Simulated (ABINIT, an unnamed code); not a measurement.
An input for ABINIT 10.8.3 (PbBrCl (P4/nmm)):

```
acell 3*1.0 Angstrom
rprim 
  4.703055000000 0.000000000000 0.000000000000
  0.000000000000 4.703055000000 0.000000000000
  0.000000000000 0.000000000000 7.902407000000
ntypat 3
znucl 82 35 17
natom 6
typat 1 1 2 2 3 3
xred 
  0.500000000000 0.000000000000 0.766938000000
  0.000000000000 0.500000000000 0.233062000000
  0.000000000000 0.500000000000 0.635174000000
  0.500000000000 0.000000000000 0.364826000000
  0.000000000000 0.000000000000 0.000000000000
  0.500000000000 0.500000000000 0.000000000000
pp_dirpath "pseudos"
pseudos "Pb.upf, Br.upf, Cl.upf"
ecut 34
ngkpt 2 2 1
nshiftk 1
shiftk 0 0 0
kptopt 1
chksymbreak 0
iscf -2
irdden 1
istwfk *1
nband 362
nbdbuf 32
tolwfr 1e-09
nstep 60
prtvol 0
indata_prefix "in"
outdata_prefix "out"
tmpdata_prefix "tmp"
```

```sh
OMP_NUM_THREADS=1 mpirun -n 4 abinit run.abi > log
```

Estimate wall time and host memory on 4 MPI ranks of Intel Xeon Platinum 8259CL at 2.50GHz (Skylake/Cascade Lake), shared host.

It took 8.7 min; on shared hardware allow 4.4 min to 17 min. Peak host memory was 0.59 GiB.

[Paths, hosts, dates, memory and timing lines, banners, echoed tables and standing remarks are left out of the program output.]

[Logs are printed without paths, hosts, clocks, repeated set-up lines and the standing remarks that a program may print on its own settings, such as how far it seeks lower states.]

[Runs of the session that timed out or met a known fault of the program may be left out.]

[Hosts, paths, dates, database ids (printed as entryN), source tags and the programs' standing remarks are cut or masked in the printed files.]

[G0W0 gaps are taken among the corrected bands and points alone; a level outside them can change the order at an edge.]

[Where the unnamed code stands beside ABINIT at settings called matched, ABINIT's density can come from a denser mesh and the files from another edition; pairs whose starting gaps differed by over 0.03 eV were left out, so agreement reads better than it is.]
